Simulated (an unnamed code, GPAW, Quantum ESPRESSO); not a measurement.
# Simulated XPS, UPS and emission spectra of BaS, part 2 of 7

What would valence photoemission of BaS look like, and what sets its shape?

From the literature, measured:
- Band energy, S L2,3 X-ray emission energy of the feature assigned to Ba 5p-derived bands, absolute emission energy (not referenced to the valence band maximum): 147.1 eV (soft X-ray emission spectroscopy; commercial 99.7% powder pressed on carbon tape, handled without air exposure; Additional feature in core-level emission, assigned to Ba 5p by aligning calculated and experimental energy scales; absolute energy includes S 2p core level, spin-orbit component not stated). “Satellite-Dominated Sulfur L2,3 X-ray Emission of Alkaline Earth Metal Sulfides”, 2023, pmc:9909793.

unnamed code, Quantum ESPRESSO 7.5 and GPAW 26.7.0; DFT, PBEsol, plane-wave PAW, default files, scalar-relativistic (the session's first sound run).

So far: The structure; Self-consistent run, DOS and bands.

**2. Self-consistent run, DOS and bands (continued)**

Window up to 8.1 eV. Shell moments, by row:

```
element  shell  occupied states an atom  centre of occupied part (eV)  rms width of occupied part (eV)  centre up to the window's top (eV)  rms width up to the window's top (eV)
     Ba     5s                    1.951                        -25.86                          0.01737                              -25.86                                0.01737
     Ba     6s                   0.4815                        -6.094                            6.544                               2.068                                  6.755
     Ba     5p                    5.596                        -11.19                           0.4764                              -11.19                                 0.4764
     Ba     6p                   0.3811                        -6.475                            4.049                              -5.946                                  4.672
      S     3s                    1.858                        -9.997                            1.394                              -9.057                                  3.924
      S     3p                    5.435                        -1.093                            2.224                              -0.684                                  2.715
```

The broadened DOS, unweighted empty DOS by E, zero at the valence-band maximum; read off at these points:

```
E (eV)  broadened DOS, unweighted empty DOS (states/eV/cell)
 1.500                                                2.7e-4
 1.750                                               0.00617
 2.000                                                0.0523
 2.250                                                 0.180
 2.500                                                 0.343
 2.750                                                 0.490
 3.000                                                 0.630
 3.250                                                 0.789
 3.500                                                  1.01
 3.750                                                  1.24
 4.000                                                  1.36
 4.250                                                  1.41
 4.500                                                  1.46
 4.750                                                  1.64
 5.000                                                  2.04
 5.250                                                  2.47
 5.500                                                  2.73
 5.750                                                  2.74
 6.000                                                  2.95
 6.250                                                  3.47
 6.372                                                  3.55
 6.500                                                  3.41
 6.750                                                  2.91
 7.000                                                  2.43
 7.250                                                  2.10
```

Recipe: projected DOS times atomic cross section and asymmetry factor (linear light, 10° from the polarisation), occupied states only, Fermi edge at 77 K, a Lorentzian width of 0.05 eV growing by 0.03 eV per eV of binding energy, and a resolution of 0.1 eV. Curves are cut 10 eV under the photon energy, above any shell that the free atom's threshold puts out of reach, or at the lower edge of the window: 8.4 eV at 21.2 eV, 27.4 eV at 100 eV, 27.4 eV at 1486.7 eV and 27.4 eV at 8047.8 eV. Matrix elements of the solid and inelastic losses aren't modelled, nor non-dipole terms, which matter above 3 keV.

How the area divides among the shells (%):

```
shell  21.2 eV  100 eV  1486.7 eV  8047.8 eV
Ba 5s      0.0    11.7       21.3       36.0
Ba 5p      0.0     8.1       55.5       53.1
 S 3s      0.0    21.8       14.6        9.2
 S 3p     99.7    58.0        7.9        0.7
```

Cross sections used, in Mb an electron:

```
shell  21.2 eV  100 eV  1486.7 eV  8047.8 eV
Ba 5s        -   0.064     0.0014     5.8e-5
Ba 5p        -   0.047     0.0014     3.4e-5
 S 3s        -    0.12     9.8e-4     1.5e-5
 S 3p      1.1    0.13     2.5e-4     8.4e-7
```

At this level the gap is 2.08 eV on the path.

**3. With spin–orbit coupling**

This step: DFT, PBEsol, plane-wave PAW, default files, with spin-orbit coupling (unnamed code).

Spin–orbit coupling splits and shifts levels of heavy atoms, so the bands are solved again with spinors.

Contents of input.yaml:

```yaml
crystal:
  lattice:
    - [0.0, 3.19375, 3.19375]
    - [3.19375, 0.0, 3.19375]
    - [3.19375, 3.19375, 0.0]
  atoms:
    - { symbol: Ba, position: [0.0, 0.0, 0.0] }
    - { symbol: S, position: [0.5, 0.5, 0.5] }
kpoints:
  mp_grid: { grid: [8, 8, 8] }
  band_path:
    path:
      - [[0.0, 0.0, 0.0], [0.5, 0.0, 0.5], [0.625, 0.25, 0.625]]
      - [[0.375, 0.375, 0.75], [0.0, 0.0, 0.0], [0.5, 0.5, 0.5], [0.5, 0.25, 0.75], [0.5, 0.0, 0.5]]
    npoints: 15
scf:
  occupations: { method: fermi_dirac, width: 0.02 }
  n_extra_bands: 16
hamiltonian:
  xc: pbesol
  pseudopotentials: { kind: paw_fr }
output:
  forces: true
  stress: true
  dos:
    projected: true
    de: 0.05
    e_range: [-30, 12]
    nscf_kmesh: { grid: [14, 14, 14] }
    method: { smearing: { sigma: 0.08, scheme: gaussian } }
  fatbands: true
magnetization:
  noncollinear: true
  spin_orbit: true
```

Command:

```console
> dft run input.yaml --threads 4 --pin off --max-ram 8192MiB --backend cpu --events-out ev --progress --plain --runs-dir out
```

Numbers of over 12 decimals in the logs are rounded to 6 here.

Output:

```text
[...]
non-collinear run that drives no moment, with spin-orbit: no starting moment large enough to seed its density (crystal.atoms[].spin), no starting occupations that ask for one, no magnetisation constraint and no magnetic field, so the semilocal B_xc is pinned to zero
Crystal: 2 atoms, lattice volume = 65.153 Å³
Basis set: ecut = 420 eV, 1243 PW (Γ), exchange–correlation on 64×64×64 points (8 copies of the dense FFT grid, shifted against one another)
Bands: 32, of which v1, the nominal top of the filled ones, is band 16 counted from 1 (15 counted from 0)
Symmetry: 48 space group operations + 48 with time reversal
[...]
k-points: 29 of 512
Projection manifold: j_resolved (fully-relativistic pseudo-atomic orbitals)
[...]
SCF iter   1: F=—  HF=-6756.619697 eV  |F-HF|=—  |Δ(HF+E_count)|=         —  Δρ=2.28e-2  dr2=5.63e-1  dr2_m=0.00e0 (ungated)  ethr=3.10e-3  |M|=0.00e0 ∫|m|=0.00e0 μB  |m|>n=0.0e0 m-floor=0.0e0 τ_xc=0.0e0  β_m=0.30  ⟨swp⟩=9.5  Hψ=2894  notcnv=0  defer=118
[...]
SCF iter   7: F=-6756.465685 eV  HF=-6756.465685 eV  |F-HF|=3.57e-10  |Δ(HF+E_count)|=   8.35e-8  Δρ=1.14e-6  dr2=1.56e-9  dr2_m=0.00e0 (ungated)  ethr=3.70e-10  |M|=0.00e0 ∫|m|=0.00e0 μB  |m|>n=0.0e0 m-floor=0.0e0 τ_xc=0.0e0  ⟨swp⟩=3.0  Hψ=1566  notcnv=0
SCF 1 converged in 7 iterations: F = -6756.465685 eV  dr2 = 1.56e-9
[...]
NSCF: frozen V_eff on 92 k-points
[...]
SCF converged after 7 iterations
Magnetization: |M| = 0.0000 μB,  M = (+0.0000, +0.0000, +0.0000) μB
Absolute magnetization: 0.0000 μB (∫|m|)
  site 0: m = (+0.0000, +0.0000, +0.0000) μB, |m| = 0.0000 μB  (R = 1.32 Å)
  site 1: m = (+0.0000, +0.0000, +0.0000) μB, |m| = 0.0000 μB  (R = 1.32 Å)
Free energy (F): -6756.465685 eV
[...]
Internal energy: -6756.465685 eV  (E = F + TS)
E sigma→0 (E₀):  -6756.465685 eV
Fermi energy:    6.736614 eV
[...]
--- Stress (GPa, compression-positive) ---
       -1.161547      -0.000000       0.000000
       -0.000000      -1.161547       0.000000
       -0.000000       0.000000      -1.161547
  P = ⅓ Tr σ = -1.1615 GPa (-11.615 kbar)
--- Band table (eV; the first three rows and the last of 29) ---
  k-point 0: bands = [... 12 lower, 5.7211, 5.7211, 5.7211, 5.7211, 9.1750, 9.1750, 9.5361, 9.5361, ... 12 higher]
  k-point 1: bands = [... 12 lower, 5.4530, 5.4530, 5.5173, 5.5173, 9.4997, 9.4997, 9.7628, 9.7628, ... 12 higher]
  k-point 2: bands = [... 12 lower, 5.0581, 5.0581, 5.1116, 5.1116, 9.6857, 9.6857, 10.3948, 10.3948, ... 12 higher]
  k-point 28: bands = [... 12 lower, 5.1594, 5.1594, 5.3068, 5.3068, 9.8596, 9.8596, 9.8926, 9.8926, ... 12 higher]
```

Run time: 16 s. Hardware: 4 threads of Intel Xeon at 2.60GHz (Ice Lake), shared host; peak memory 0.61 GiB.

This step gave:

- free energy: -6756.4657 eV
- Fermi energy: 6.737 eV
- pressure: -1.162 GPa
- gap on the k-mesh: 2.036 eV
- gap on the path: 2.036 eV
- least direct gap on the path: 2.106 eV

The electronic bands at the labelled points (eV, zero at the valence-band maximum; v1 is the highest filled band, c1 the lowest empty one):

```
          point     v4     v3     v2     v1    c1    c2    c3    c4
              Γ   0.00   0.00   0.00   0.00  3.45  3.45  3.81  3.81
0.53 of the way  -0.26  -0.26  -0.13  -0.13  2.64  2.64  4.69  4.69
              X  -0.21  -0.21  -0.07  -0.07  2.04  2.04  5.95  5.95
0.47 of the way  -0.39  -0.39  -0.24  -0.24  2.32  2.32  6.25  6.25
              U  -0.61  -0.61  -0.51  -0.51  3.19  3.19  5.79  5.79
      jump to K  -0.61  -0.61  -0.51  -0.51  3.19  3.19  5.79  5.79
0.47 of the way  -0.93  -0.93  -0.37  -0.37  4.00  4.00  4.75  4.75
              Γ   0.00   0.00   0.00   0.00  3.45  3.45  3.81  3.81
0.53 of the way  -0.71  -0.71  -0.66  -0.66  4.02  4.02  4.78  4.78
              L  -1.09  -1.09  -1.06  -1.06  5.33  5.33  5.52  5.52
0.53 of the way  -0.84  -0.84  -0.74  -0.74  4.48  4.48  4.68  4.68
              W  -0.56  -0.56  -0.41  -0.41  4.14  4.14  4.17  4.17
0.53 of the way  -0.51  -0.51  -0.27  -0.27  2.60  2.60  6.07  6.07
              X  -0.21  -0.21  -0.07  -0.07  2.04  2.04  5.95  5.95
```

Of the projections kept (Ba s, Ba p, S s, S p, not projected), the largest for each band there; the rest of the weight can lie on other orbitals:

```
point        v4        v3        v2        v1                  c1                  c2                  c3                  c4
    Γ  S p 0.96  S p 0.96  S p 0.96  S p 0.96           Ba s 0.70           Ba s 0.70  not projected 1.00  not projected 1.00
    X  S p 0.94  S p 0.94  S p 0.94  S p 0.94  not projected 1.00  not projected 1.00  not projected 1.00  not projected 1.00
    U  S p 0.93  S p 0.93  S p 0.90  S p 0.90  not projected 0.94  not projected 0.94  not projected 0.97  not projected 0.97
    K  S p 0.93  S p 0.93  S p 0.90  S p 0.90  not projected 0.94  not projected 0.94  not projected 0.97  not projected 0.97
    Γ  S p 0.96  S p 0.96  S p 0.96  S p 0.96           Ba s 0.70           Ba s 0.70  not projected 1.00  not projected 1.00
    L  S p 0.93  S p 0.93  S p 0.92  S p 0.92  not projected 1.00  not projected 1.00  not projected 0.63  not projected 0.63
```

The DOS has structure finer than the step of the table below, so its rows give means over 2 eV, whole bins alone (the curve runs from -27.6 to 8.09 eV). Peaks (eV: height): total -25.9: 11.0, -12.7: 9.61, -11.2: 6.62, -10.5: 6.47; Ba 5p -12.7: 8.82, -11.2: 4.50, -10.5: 6.30, -9.3: 1.24; S 3p -0.5: 5.40; S 3s -12.7: 0.487, -11.2: 1.79, -9.3: 1.92; Ba 6s -11.1: 0.252, -1.4: 0.406, 5.7: 0.635, 7.8: 0.316.

* holds the states left over by the projection beside any projected weight of its own. The DOS by E, zero at the valence-band maximum; means over each step; 7 of 8 lines; values in states/eV/cell:

```
E (eV)   total   Ba 5p     S 3p     S 3s   Ba 6s   Ba 5d*    Ba 6p
   -26    1.00  1.9e-5   0.0110   7.3e-4  0.0129        0        0
   -24       0       0        0        0       0        0        0
   -22       0       0        0        0       0        0        0
   -20       0       0        0        0       0        0        0
   -18       0       0        0        0       0        0        0
   -16       0       0        0        0       0        0        0
   -14  6.3e-4  5.7e-4        0   5.6e-5  5.2e-6        0        0
   -12    1.86    1.50   0.0256    0.281  0.0487  0.00148        0
   -10    2.12    1.42   0.0349    0.622  0.0389  0.00430        0
    -8  0.0268  0.0102   6.3e-5   0.0163  2.1e-4   6.4e-5        0
    -6       0       0        0        0       0        0        0
    -4       0       0        0        0       0        0        0
    -2   0.943       0    0.765  0.00631   0.123   0.0376   0.0114
     0    2.06       0     1.88  0.00233  0.0176    0.104   0.0516
     2   0.190       0  0.00360   6.1e-6  1.6e-4    0.186   5.5e-5
     4    1.31       0   0.0401   0.0246   0.104     1.14  0.00223
     6    2.89       0    0.102   0.0337   0.318     2.43  0.00572
```

Side by side:

```
                         quantity  this run  base run  difference
             gap on the path (eV)    2.0357    2.0812     -0.0455
least direct gap on the path (eV)    2.1064    2.1895     -0.0831
           gap on the k-mesh (eV)    2.0357    2.0812     -0.0455
```

One result that differs is the least direct gap on the path, 2.11 eV against 2.19 eV.

**4. With LDA**

This step: DFT, LDA, plane-wave PAW, default files, scalar-relativistic (unnamed code).

The run is repeated with LDA on the same cell, to see how much the levels hang on the functional.

input.yaml, the sections that differ from step 3:

```yaml
scf:
  occupations: { method: fermi_dirac, width: 0.02 }
  n_extra_bands: 8
hamiltonian:
  xc: lda
  pseudopotentials: { kind: paw }
output:
  forces: true
  stress: true
  dos:
    projected: true
    de: 0.05
    e_range: [-30, 12]
    nscf_kmesh: { grid: [14, 14, 14] }
  fatbands: true
# crystal, kpoints: as in step 3
# magnetization: removed
```

Output:

```text
[...]
Crystal: 2 atoms, lattice volume = 65.153 Å³
Basis set: ecut = 420 eV, 1243 PW (Γ)
Bands: 16, of which v1, the nominal top of the filled ones, is band 8 counted from 1 (7 counted from 0)
Symmetry: 48 space group operations
[...]
k-points: 29 of 512
[...]
SCF iter   1: F=—  HF=-6653.440343 eV  |F-HF|=—  |Δ(HF+E_count)|=         —  Δρ=5.29e-3  dr2=3.06e-2  ethr=1.77e-3  ⟨swp⟩=9.7  Hψ=3716  notcnv=0  defer=3
[...]
SCF iter   6: F=-6653.430585 eV  HF=-6653.430585 eV  |F-HF|=5.41e-8  |Δ(HF+E_count)|=   2.37e-7  Δρ=8.06e-6  dr2=7.90e-8  ethr=6.25e-10  ⟨swp⟩=10.4  Hψ=3160  notcnv=0
SCF 1 converged in 6 iterations: F = -6653.430585 eV  dr2 = 7.90e-8
[...]
SCF converged after 6 iterations
Free energy (F): -6653.430585 eV
[...]
Internal energy: -6653.430585 eV  (E = F + TS)
E sigma→0 (E₀):  -6653.430585 eV
Fermi energy:    6.538931 eV
[...]
--- Stress (GPa, compression-positive) ---
       -2.472809       0.000000       0.000000
       -0.000000      -2.472809      -0.000000
        0.000000       0.000000      -2.472809
  P = ⅓ Tr σ = -2.4728 GPa (-24.728 kbar)
--- Band table (eV; the first three rows and the last of 29) ---
  k-point 0: bands = [... 4 lower, -4.7301, 5.5342, 5.5342, 5.5342, 8.9170, 9.3417, 9.3417, 9.3417, ... 4 higher]
  k-point 1: bands = [... 4 lower, -4.3941, 5.1174, 5.3357, 5.3357, 9.2790, 9.5616, 9.5650, 9.5650, ... 4 higher]
  k-point 2: bands = [... 4 lower, -3.9212, 4.3763, 4.9393, 4.9393, 9.4740, 10.1930, 10.1930, 10.7602, ... 4 higher]
  k-point 28: bands = [... 4 lower, -4.0677, 4.4424, 5.0870, 5.0870, 9.6658, 9.6658, 11.7968, 12.3115, ... 4 higher]
```

Run time: 2.1 s. Hardware: 4 threads; peak memory 0.4 GiB; 7.2 s of CPU time.

Numbers from this step:

- free energy: -6653.4306 eV
- Fermi energy: 6.539 eV
- pressure: -2.473 GPa
- gap on the k-mesh: 2.007 eV
- share of occupied states in no projected shell: 0.0188 of the occupied states in the window
- gap on the path: 2.007 eV
- least direct gap on the path: 2.116 eV

Electronic bands along the path, in eV, zero at the valence-band maximum; v1 is the highest filled band, c1 the lowest empty one:

```
          point      v4     v3     v2     v1    c1    c2    c3    c4
              Γ  -10.26   0.00   0.00   0.00  3.38  3.81  3.81  3.81
0.53 of the way   -9.65  -1.26  -0.15  -0.15  2.61  4.64  5.34  5.82
              X  -10.17  -0.47  -0.11  -0.11  2.01  5.92  5.96  7.53
0.47 of the way  -10.00  -0.47  -0.35  -0.23  2.30  6.21  6.27  6.74
              U   -9.65  -0.93  -0.57  -0.49  3.17  5.76  6.56  6.63
      jump to K   -9.65  -0.93  -0.57  -0.49  3.17  5.76  6.56  6.63
0.47 of the way   -9.33  -1.47  -0.89  -0.33  3.98  4.72  4.97  5.99
              Γ  -10.26   0.00   0.00   0.00  3.38  3.81  3.81  3.81
0.53 of the way   -9.40  -1.25  -0.65  -0.65  3.99  4.77  4.77  5.39
              L   -8.99  -1.94  -1.04  -1.04  5.33  5.49  6.29  6.29
0.53 of the way   -9.33  -1.43  -0.79  -0.71  4.46  4.66  6.64  6.74
              W   -9.60  -1.09  -0.45  -0.45  4.13  4.13  6.26  6.78
0.53 of the way   -9.88  -0.59  -0.48  -0.26  2.57  6.05  6.09  6.81
              X  -10.17  -0.47  -0.11  -0.11  2.01  5.92  5.96  7.53
```

Of the projections kept (Ba s, Ba p, S s, S p, not projected), the largest for each band there; the rest of the weight can lie on other orbitals:

```
point        v4        v3        v2        v1                  c1                  c2                  c3                  c4
    Γ  S s 0.71  S p 0.97  S p 0.97  S p 0.97           Ba s 0.70  not projected 1.00  not projected 1.00  not projected 1.00
    X  S s 0.93  S p 0.91  S p 0.95  S p 0.95  not projected 1.00           Ba s 0.59  not projected 1.00  not projected 1.00
    U  S s 0.76  S p 0.84  S p 0.93  S p 0.90  not projected 0.94  not projected 0.97  not projected 0.99  not projected 1.00
    K  S s 0.76  S p 0.84  S p 0.93  S p 0.90  not projected 0.94  not projected 0.97  not projected 0.99  not projected 1.00
    Γ  S s 0.71  S p 0.97  S p 0.97  S p 0.97           Ba s 0.70  not projected 1.00  not projected 1.00  not projected 1.00
    L  S s 0.69  S p 0.68  S p 0.92  S p 0.92  not projected 1.00  not projected 0.63  not projected 0.98  not projected 0.98
```

The electronic bands as a text plot (rows in eV, shown from -8.0 to 4.8 only):

```
    4.5 |   ++++            +++ ++++      +++ ++     ++++  +
    4.0 |+++++             +   +++++++++++++++          +++
    3.5 |++++             +        + +++++                 ++
    2.9 |    ++          +                                   +
    2.4 |      ++++    ++                                     ++
    1.9 |          ++++                                         +
    1.3 |
    0.8 |
    0.3 |
   -0.3 |***********************************             ********
   -0.8 |   **    **    ************      ***************  ***
   -1.3 |     ****        ********           **       *****
   -1.9 |                                      *******
   -2.4 |
   -2.9 |
   -3.5 |
   -4.0 |
   -4.5 |
   -5.1 |
   -5.6 |
   -6.1 |
   -6.7 |
   -7.2 |
   -7.7 |
         Γ           X  U|K            Γ         L        W     X
```

Side by side:

```
                         quantity  this run  base run  difference
             gap on the path (eV)     2.007    2.0812     -0.0742
least direct gap on the path (eV)    2.1159    2.1895     -0.0736
           gap on the k-mesh (eV)    2.0070    2.0812     -0.0742
```

The two runs differ clearly in the gap on the k-mesh: 2.01 eV against 2.08 eV.

At this level the gap is 2.01 eV on the path.

(Part 2 of 7 ends here.)

[Logs are printed without paths, hosts, clocks, repeated set-up lines and the standing remarks that a program may print on its own settings, such as how far it seeks lower states.]

[Hosts, paths, dates, database ids (printed as entryN), source tags and the programs' standing remarks are cut or masked in the printed files.]

[Maps of the electrostatic potential energy from the unnamed code leave out the sawtooth potential of an applied field or a dipole correction, so their vacuum need not be flat; work functions include it.]

[Peak lists hold at most the 14 tallest peaks of each spectrum; further lines can be left out.]
